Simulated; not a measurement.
# A ladder of settings on generalised stacking fault on (110) of BePd (80 atoms), part 2 of 4

Aim: see how far forces, energy and pressure of generalised stacking fault on (110) of BePd (80 atoms) move when the settings change, and what each change costs. A setting counts as converged where the r.m.s. difference of forces stays under 1 % of the r.m.s. force.

Kohn-Sham DFT, PBE, PAW (set soft_2), plane waves.

The cell: 40 Be and 40 Pd. The cell is under 6 Å thick along one periodic direction. The host structure and its lattice constant were typed by rule, without a check against the phase diagram.

So far. Step 3 (Support functions high): Forces differ from the reference by 0.18 meV/Å r.m.s., 0.043 % of their size, well within a tolerance of 1 %; the energy by -1.7 meV/atom. It took 6.1 min and 38 cycles; the reference's time can't be set against it, since the two runs asked for unlike analyses.

## Step 4: Spin polarised

Spin is switched on, but no starting moments are typed.

This step: Kohn-Sham DFT, PBE, PAW (set soft_2), plane waves.

input.yaml reads:

```yaml
crystal:
  lattice:
    - [5.626, 0.0, 0.0]
    - [0.0, 7.95637, 0.0]
    - [0.93769, 0.0, 19.89091]
  atoms:
    [... the 80 atom lines of step 2 ...]
kpoints:
  mp_grid: { grid: [4, 3, 1] }
hamiltonian:
  xc: pbe
scf:
  occupations: { method: cold, width: 0.15 }
  lower_state_search: "off"
output:
  forces: true
  stress: true
  populations: intrinsic
  dos:
    method: { smearing: { sigma: 0.1 } }
    de: 0.1
    projected: { site_lists: { Be: [Be], Pd: [Pd] } }
  eigenvalues: true
magnetization:
  spin_polarized: true
```

The run is started by

```
dft run input.yaml --threads 8 --pin off --max-ram 15872MiB --backend cpu --events-out ev --progress --plain --runs-dir out
```

Numbers of over 12 decimals in the logs are rounded to 6 here.

The program printed:

```text
band count auto-derived: 520 (N_el = 800.0; filled up to band 400; 480 by the electrons, moments and atoms)
[...]
Crystal: 80 atoms, lattice volume = 890.368 Å³
Basis set: ecut = 420 eV, 17397 PW (Γ), exchange–correlation on 80×108×270 points (8 copies of the dense FFT grid, shifted against one another)
Bands: 520, of which v1, the nominal top of the filled ones, is band 400 counted from 1 (399 counted from 0)
Symmetry: 1 space group operations
[...]
k-points: 7 of 12 (time reversal used)
[...]
SCF iter   1: F=—  HF=-282800.833247 eV  |F-HF|=—  |Δ(HF+E_count)|=         —  Δρ=1.16e-1 (↑1.16e-1 ↓1.16e-1)  dr2=6.37e2  dr2_m=0.00e0  M=0.000 μB ∫|m|=0.000 μB  β_m=0.30  ethr=3.10e-3  ⟨swp⟩=5.4  Hψ=14416  notcnv=0  defer=192
[...]
spin=Collinear: Kerker preconditioning applied to the charge; magnetization (m = ρ↑ − ρ↓) channel mixes plain (no charge-response kernel on spin).
SCF iter   2: F=—  HF=-282694.797517 eV  |F-HF|=—  |Δ(HF+E_count)|=    1.06e2  S|Δr|=    0.00e0  Δρ=5.00e-2 (↑5.00e-2 ↓5.00e-2)  dr2=1.22e2  dr2_m=0.00e0  M=0.000 μB ∫|m|=0.000 μB  β_m=0.41  ethr=3.10e-3  ⟨swp⟩=3.1  Hψ=6929  notcnv=0  defer=673
SCF iter   3: F=—  HF=-282668.687016 eV  |F-HF|=—  |Δ(HF+E_count)|=    2.61e1  S|Δr|=    0.00e0  Δρ=1.65e-2 (↑1.65e-2 ↓1.65e-2)  dr2=5.88e0  dr2_m=0.00e0  M=0.000 μB ∫|m|=0.000 μB  β_m=0.69  ethr=3.10e-3  ⟨swp⟩=2.0  Hψ=5997  notcnv=0  defer=707
[...]
SCF iter  15: F=—  HF=-282667.279562 eV  |F-HF|=—  |Δ(HF+E_count)|=   3.31e-7  S|Δr|=    0.00e0  Δρ=1.98e-6 (↑1.98e-6 ↓1.98e-6)  dr2=1.06e-6  dr2_m=0.00e0  M=0.000 μB ∫|m|=0.000 μB  β_m=0.73  ethr=6.34e-10  ⟨swp⟩=2.0  Hψ=3352  notcnv=0  defer=638
SCF iter  16: F=-282667.279562 eV  HF=-282667.279562 eV  |F-HF|=7.58e-8  |Δ(HF+E_count)|=   3.34e-8  S|Δr|=    0.00e0  Δρ=1.04e-6 (↑1.04e-6 ↓1.04e-6)  dr2=8.06e-8  dr2_m=0.00e0  M=0.000 μB ∫|m|=0.000 μB  ethr=1.25e-11  ⟨swp⟩=9.9  Hψ=18387  notcnv=0
SCF 1 converged in 16 iterations: F = -282667.279562 eV  dr2 = 8.06e-8
[...]
this state was not tested for a lower state beside it, because cold or Methfessel-Paxton smearing, or corrected tetrahedra, fill the levels in a way that the test cannot read (fill_not_monotonic; see scf.lower_state_search)
SCF converged after 16 iterations
Magnetization: 0.0000 μB (400.0000 up, 400.0000 down)
Absolute magnetization: 0.0000 μB (∫|ρ↑−ρ↓|)
[...]
Per-site moments (μB) at R_I (Å): [(0.0, 0.851383), (0.0, 0.827438), (0.0, 0.827438), (0.0, 0.851383), (0.0, 0.847119), (0.0, 0.839904), (0.0, 0.839904), (0.0, 0.847119), [...]
Free energy (F): -282667.279562 eV
[...]
Internal energy: -282667.106714 eV  (E = F + TS)
E sigma→0 (E₀):  -282667.221946 eV
Entropy (-TS):   -0.172848 eV (-2.161 meV/atom)
Fermi energy:    16.913045 eV
[...]
Σ components = -282667.279562   (vs F -282667.279562, Δ=0.00e0)
--- Forces (eV/Å), atoms counted from 1 ---
  atom   1  Be     0.51468727    -0.02945152    -1.71216222
  atom   2  Pd    -0.68578330     0.02308593     1.46095922
  atom   3  Be     0.69726496     0.09449645    -2.29991262
  atom   4  Pd    -0.53901859     0.00017881     0.84323666
[...]
atom  80  Pd     0.67415484     0.08998455    -0.82276989
  max |Σ_I F_I| component: 9.81e-5 eV/Å
--- Stress (GPa, compression-positive) ---
        4.109259       0.003170      -2.293714
        0.003170       2.460904       0.028439
       -2.293714       0.028439       7.025875
  P = ⅓ Tr σ = 4.5320 GPa (45.320 kbar)
--- Band table (eV; the first three rows and the last of 14) ---
[...]
--- intrinsic populations: 80 sites ---
  site symbol       q [e]    m [muB]
     0     Be      1.1048     0.0000
     1     Pd     18.9509     0.0000
     2     Be      1.0891     0.0000
[...]
79     Pd     18.9362     0.0000
  spilling = 0.000417 (of n_electrons = 800.000000)
```

Wall time 99 s (8 threads of Intel Xeon 6975P-C (Granite Rapids), shared host); peak memory 9.8 GiB; 13 min of CPU time.

The program notes that spin was on with no starting moments and the stability of the SCF solution was not settled.

Keys that differ from the reference: magnetization.spin_polarized = true and scf.lower_state_search = "off".

Forces differ from the reference by 0.014 meV/Å r.m.s., 0.0032 % of their size. It took 99 s and 16 cycles; the reference's time can't be set against it, since the two runs asked for unlike analyses. The run ended on the unpolarised solution; from a start without moments that doesn't show that none is preferred.

Numbers from this run:

- free energy: -282667.2796 eV
- free energy per atom: -3533.3410 eV/atom
- SCF cycles: 16
- pressure: 4.532 GPa
- r.m.s. force component: 0.4282 eV/Å
- longest force: 2.405 eV/Å
- Fermi energy: 16.91 eV
- levels partly filled by over 2 per cent: 102
- spilling of the projection: 0.000417

Length of the force by element and coordination:

```
element  coordination  atoms  mean length of the force (eV/Å)  spread   least   most
     Be           all     40                            0.469   0.757  0.0369   2.41
     Be            12      2                             1.92  0.0053    1.91   1.92
     Be            13      6                             1.99   0.206    1.79   2.41
     Be            14     32                           0.0929  0.0321  0.0369  0.169
     Pd           all     40                            0.352   0.428  0.0142   1.61
     Pd            13      8                             1.18   0.199   0.982   1.61
     Pd            14     32                            0.144  0.0596  0.0142  0.299
```

States in the cell by windows of 1 eV, zero at the Fermi level; the larger projections on atomic orbitals stand beside the total:

```
from (eV)  to (eV)  total up  total down  Pd d  Be s
      -18      -10       0.0         0.0   0.0   0.0
      -10       -9       1.2         1.2   0.0   2.1
       -9       -8       3.9         3.9   0.4   6.6
       -8       -7       7.4         7.4   3.3   9.7
       -7       -6      28.8        28.8  40.3  13.4
       -6       -5      44.2        44.2  79.1   3.3
       -5       -4      39.3        39.3  72.0   2.3
       -4       -3      53.2        53.2  98.0   4.3
       -3       -2      42.9        42.9  73.7   6.2
       -2       -1      11.6        11.6  13.1   4.4
       -1        0       7.6         7.6   4.2   1.5
        0        1      13.0        13.0   5.5   1.3
        1        2      10.6        10.6   2.6   1.1
        2        3       8.5         8.5   1.2   0.5
        3        4       5.5         5.5   0.5   0.5
        4        5       5.6         5.6   0.5   1.3
```

The stored curve holds about 480 of the 800 electrons; the rest, give or take the few that broadening carries across the Fermi level, lie in deeper levels below its range.

The levels nearest the highest filled one (over half full), pooled over k-points and spins:

```
level less the highest filled one (eV)  occupation
                                -0.003       0.526
                                -0.003       0.526
                               -0.0025       0.523
                               -0.0025       0.523
                                     0       0.511
                                     0       0.511
                                0.0025       0.499
                                0.0025       0.499
                                0.0075       0.474
                                0.0075       0.474
                                0.0119       0.453
                                0.0119       0.453
```

## Step 5: Cutoff 300 eV

A lower cutoff means fewer plane waves; the question is what that does to the forces. It goes from 420 to 300 eV.

input.yaml, the sections that differ from step 4:

```yaml
scf:
  occupations: { method: cold, width: 0.15 }
output:
  forces: true
  stress: true
  populations: true
  dos:
    method: { smearing: { sigma: 0.1 } }
    de: 0.1
    projected: { site_lists: { Be: [Be], Pd: [Pd] } }
  eigenvalues: true
basis:
  ecutwfc: "300 eV"
# crystal, kpoints, hamiltonian: as in step 4
# magnetization: removed
```

The program printed:

```text
Warning: basis.ecutwfc = 300 eV is below the records' recommended 420 eV, and the density's cutoff is lower with it unless basis.ecutrho_ratio is high enough to keep the records' density cutoff: compare with a run at a higher cutoff
[...]
Crystal: 80 atoms, lattice volume = 890.368 Å³
Basis set: ecut = 300 eV, 10489 PW (Γ), exchange–correlation on 64×90×240 points (8 copies of the dense FFT grid, shifted against one another)
Bands: 480, of which v1, the nominal top of the filled ones, is band 400 counted from 1 (399 counted from 0)
Symmetry: 1 space group operations
[...]
k-points: 7 of 12 (time reversal used)
[...]
SCF iter   1: F=—  HF=-282659.283416 eV  |F-HF|=—  |Δ(HF+E_count)|=         —  Δρ=1.02e-2  dr2=6.89e-1  ethr=1.77e-3  ⟨swp⟩=5.0  Hψ=12131  notcnv=0  defer=121
[...]
SCF iter   9: F=-282659.191330 eV  HF=-282659.191331 eV  |F-HF|=4.42e-8  |Δ(HF+E_count)|=   2.37e-8  S|Δr|=    0.00e0  Δρ=1.18e-6  dr2=4.95e-8  ethr=1.25e-11  ⟨swp⟩=10.4  Hψ=14448  notcnv=0
SCF 1 converged in 9 iterations: F = -282659.191330 eV  dr2 = 4.95e-8
[...]
SCF converged after 9 iterations
[...]
Free energy (F): -282659.191330 eV
[...]
Internal energy: -282659.019883 eV  (E = F + TS)
E sigma→0 (E₀):  -282659.134181 eV
Entropy (-TS):   -0.171448 eV (-2.143 meV/atom)
Fermi energy:    16.901499 eV
[...]
--- Forces (eV/Å), atoms counted from 1 ---
  atom   1  Be     0.50991757    -0.03143729    -1.69900903
  atom   2  Pd    -0.69824992     0.01966291     1.45216931
  atom   3  Be     0.69177099     0.09771046    -2.27939352
  atom   4  Pd    -0.55112668    -0.00008317     0.84478013
  atom   5  Be     0.61944450    -0.12804516    -1.80305096
  atom   6  Pd    -0.56134545    -0.18354806     1.15361819
  atom   7  Be     0.58016716    -0.04593243    -1.93578270
  atom   8  Pd    -0.57808933    -0.12450380     0.87918826
  atom   9  Be    -0.53314990     0.05034116     1.82111006
  atom  10  Pd     0.06848579     0.11886668    -0.00422422
  atom  11  Be    -0.52999852     0.10830016     1.73062092
  atom  12  Pd    -0.03432965    -0.20113310     0.02751901
  atom  13  Be    -0.08596071    -0.00348627     0.08360138
  atom  14  Pd     0.04088834    -0.10978516    -0.01441376
[...]
atom  79  Be    -0.07333913    -0.08553166     0.01816339
  atom  80  Pd     0.68874829     0.09116860    -0.82020252
  max |Σ_I F_I| component: 1.15e-4 eV/Å
--- Stress (GPa, compression-positive) ---
        4.118654       0.003783      -2.302326
        0.003783       2.426888       0.029332
       -2.302326       0.029332       7.025011
  P = ⅓ Tr σ = 4.5235 GPa (45.235 kbar)
--- Band table (eV; the first three rows and the last of 7) ---
[...]
--- Löwdin populations: 80 sites ---
  site symbol       q [e]
     0     Be      1.3973
     1     Pd     17.6240
     2     Be      1.3983
[...]
79     Pd     17.6217
  spilling = 0.049799 (of n_electrons = 800.000000)
```

It took 32 s on 8 threads; peak memory 7.7 GiB.

The program notes that the cutoff lies under the one recommended for these potentials.

Forces differ from the reference by 4.3 meV/Å r.m.s., 1.0 % of their size, over a tolerance of 1 %; the energy by +101 meV/atom. The setting is coarser than the default on purpose.

## Step 6: Accuracy high

The program's preset is set to high. The cutoff stays at 420 eV, so this doesn't test the plane-wave basis.

input.yaml, as its differences from that of step 5:

```diff
@@ -18,3 +18,3 @@
   dos:
-    method: { smearing: { sigma: 0.1 } }
+    method: { smearing: { sigma: 0.08 } }
     de: 0.1
@@ -22,3 +22,2 @@
   eigenvalues: true
-basis:
-  ecutwfc: "300 eV"
+accuracy: high
```

The program printed:

```text
[...]
Crystal: 80 atoms, lattice volume = 890.368 Å³
Basis set: ecut = 420 eV, 17397 PW (Γ), exchange–correlation on 90×128×320 points (8 copies of the dense FFT grid, shifted against one another)
Bands: 480, of which v1, the nominal top of the filled ones, is band 400 counted from 1 (399 counted from 0)
Symmetry: 1 space group operations
[...]
k-points: 7 of 12 (time reversal used)
[...]
SCF iter   1: F=—  HF=-282667.294404 eV  |F-HF|=—  |Δ(HF+E_count)|=         —  Δρ=3.39e-3  dr2=3.60e-1  ethr=1.77e-3  ⟨swp⟩=5.1  Hψ=12187  notcnv=0  defer=121
[...]
SCF iter  10: F=—  HF=-282667.279562 eV  |F-HF|=—  |Δ(HF+E_count)|=  8.15e-10  S|Δr|=    0.00e0  Δρ=1.80e-7  dr2=2.11e-9  ethr=3.08e-12  ⟨swp⟩=1.7  Hψ=2943  notcnv=0
SCF iter  11: F=-282667.279562 eV  HF=-282667.279562 eV  |F-HF|=1.16e-10  |Δ(HF+E_count)|=  1.16e-10  S|Δr|=    0.00e0  Δρ=8.32e-8  dr2=1.11e-10  ethr=1.00e-12  ⟨swp⟩=3.0  Hψ=8233  notcnv=0
SCF 1 converged in 11 iterations: F = -282667.279562 eV  dr2 = 1.11e-10
[...]
SCF converged after 11 iterations
[...]
Free energy (F): -282667.279562 eV
[...]
Internal energy: -282667.106713 eV  (E = F + TS)
E sigma→0 (E₀):  -282667.221946 eV
Entropy (-TS):   -0.172848 eV (-2.161 meV/atom)
Fermi energy:    16.913044 eV
[...]
Σ components = -282667.279562   (vs F -282667.279562, Δ=0.00e0)
--- Forces (eV/Å), atoms counted from 1 ---
  atom   1  Be     0.51469402    -0.02945254    -1.71216186
  atom   2  Pd    -0.68578432     0.02308525     1.46097891
  atom   3  Be     0.69727003     0.09449705    -2.29991739
  atom   4  Pd    -0.53901338     0.00017973     0.84324490
[...]
atom  80  Pd     0.67415318     0.08998537    -0.82276495
  max |Σ_I F_I| component: 6.06e-6 eV/Å
--- Stress (GPa, compression-positive) ---
        4.109238       0.003170      -2.293716
        0.003170       2.460904       0.028439
       -2.293716       0.028439       7.025876
  P = ⅓ Tr σ = 4.5320 GPa (45.320 kbar)
--- Band table (eV; the first three rows and the last of 7) ---
[...]
--- Löwdin populations: 80 sites ---
  site symbol       q [e]
     0     Be      1.3977
     1     Pd     17.6182
     2     Be      1.3986
[...]
79     Pd     17.6158
  spilling = 0.050089 (of n_electrons = 800.000000)
```

Wall time 51 s (8 threads); peak memory 9.2 GiB; 6.5 min of CPU time.

Forces differ from the reference by 0.01 meV/Å r.m.s., 0.0023 % of their size, well within a tolerance of 1 %.

## Step 7: K-mesh 5×4×2

Large cells are often run on few k-points; this run checks whether the reference had enough.

input.yaml, the sections that differ from step 6:

```yaml
kpoints:
  mp_grid: { grid: [5, 4, 2] }
output:
  forces: true
  stress: true
  populations: true
  dos:
    method: { smearing: { sigma: 0.1 } }
    de: 0.1
    projected: { site_lists: { Be: [Be], Pd: [Pd] } }
  eigenvalues: true
# crystal, hamiltonian, scf: as in step 6
# accuracy: removed
```

The program printed:

```text
[...]
Crystal: 80 atoms, lattice volume = 890.368 Å³
Basis set: ecut = 420 eV, 17397 PW (Γ), exchange–correlation on 80×108×270 points (8 copies of the dense FFT grid, shifted against one another)
Bands: 480, of which v1, the nominal top of the filled ones, is band 400 counted from 1 (399 counted from 0)
Symmetry: 1 space group operations
[...]
k-points: 22 of 40 (time reversal used)
[...]
SCF iter   1: F=—  HF=-282667.403390 eV  |F-HF|=—  |Δ(HF+E_count)|=         —  Δρ=2.87e-3  dr2=2.13e-1  ethr=1.77e-3  ⟨swp⟩=5.0  Hψ=38233  notcnv=0  defer=430
[...]
SCF iter   8: F=—  HF=-282667.396713 eV  |F-HF|=—  |Δ(HF+E_count)|=   7.86e-8  S|Δr|=    0.00e0  Δρ=1.48e-6  dr2=1.72e-7  ethr=2.04e-10  ⟨swp⟩=2.0  Hψ=9490  notcnv=0  defer=432
SCF iter   9: F=-282667.396713 eV  HF=-282667.396713 eV  |F-HF|=2.90e-8  |Δ(HF+E_count)|=   6.98e-9  S|Δr|=    0.00e0  Δρ=6.57e-7  dr2=2.98e-8  ethr=1.25e-11  ⟨swp⟩=10.4  Hψ=45101  notcnv=0
SCF 1 converged in 9 iterations: F = -282667.396713 eV  dr2 = 2.98e-8
[...]
SCF converged after 9 iterations
[...]
Free energy (F): -282667.396713 eV
[...]
Internal energy: -282667.284015 eV  (E = F + TS)
E sigma→0 (E₀):  -282667.359147 eV
Entropy (-TS):   -0.112698 eV (-1.409 meV/atom)
Fermi energy:    16.905897 eV
[...]
Σ components = -282667.396713   (vs F -282667.396713, Δ=0.00e0)
--- Forces (eV/Å), atoms counted from 1 ---
  atom   1  Be     0.50777920    -0.02935330    -1.69844731
  atom   2  Pd    -0.67959959     0.02301550     1.45100139
  atom   3  Be     0.68977122     0.09450676    -2.28851554
  atom   4  Pd    -0.52622558     0.00104076     0.83052535
[...]
atom  80  Pd     0.65776812     0.08785697    -0.81134236
  max |Σ_I F_I| component: 1.78e-5 eV/Å
--- Stress (GPa, compression-positive) ---
        3.422094       0.005398      -1.983436
        0.005398       2.953968       0.026456
       -1.983436       0.026456       7.496770
  P = ⅓ Tr σ = 4.6243 GPa (46.243 kbar)
--- Band table (eV; the first three rows and the last of 22) ---
[...]
--- Löwdin populations: 80 sites ---
  site symbol       q [e]
     0     Be      1.4010
     1     Pd     17.6202
     2     Be      1.4020
[...]
79     Pd     17.6179
  spilling = 0.049892 (of n_electrons = 800.000000)
```

Wall time 2.5 min (8 threads); peak memory 11 GiB; 19 min of CPU time.

Forces differ from the reference by 8.9 meV/Å r.m.s., 2.1 % of their size, over a tolerance of 1 %; the energy by -1.5 meV/atom and the pressure by +0.092 GPa. It took 2.5 min and 9 cycles; the reference's time can't be set against it, since the two runs asked for unlike analyses. This is the tighter run, so the reference isn't converged in this setting (nor is this run shown to be).

[end of part 2 of 4]

[Logs are printed without paths, hosts, clocks, repeated set-up lines and the standing remarks that a program may print on its own settings, such as how far it seeks lower states.]

[Hosts, paths, dates, database ids (printed as entryN), source tags and the programs' standing remarks are cut or masked in the printed files.]
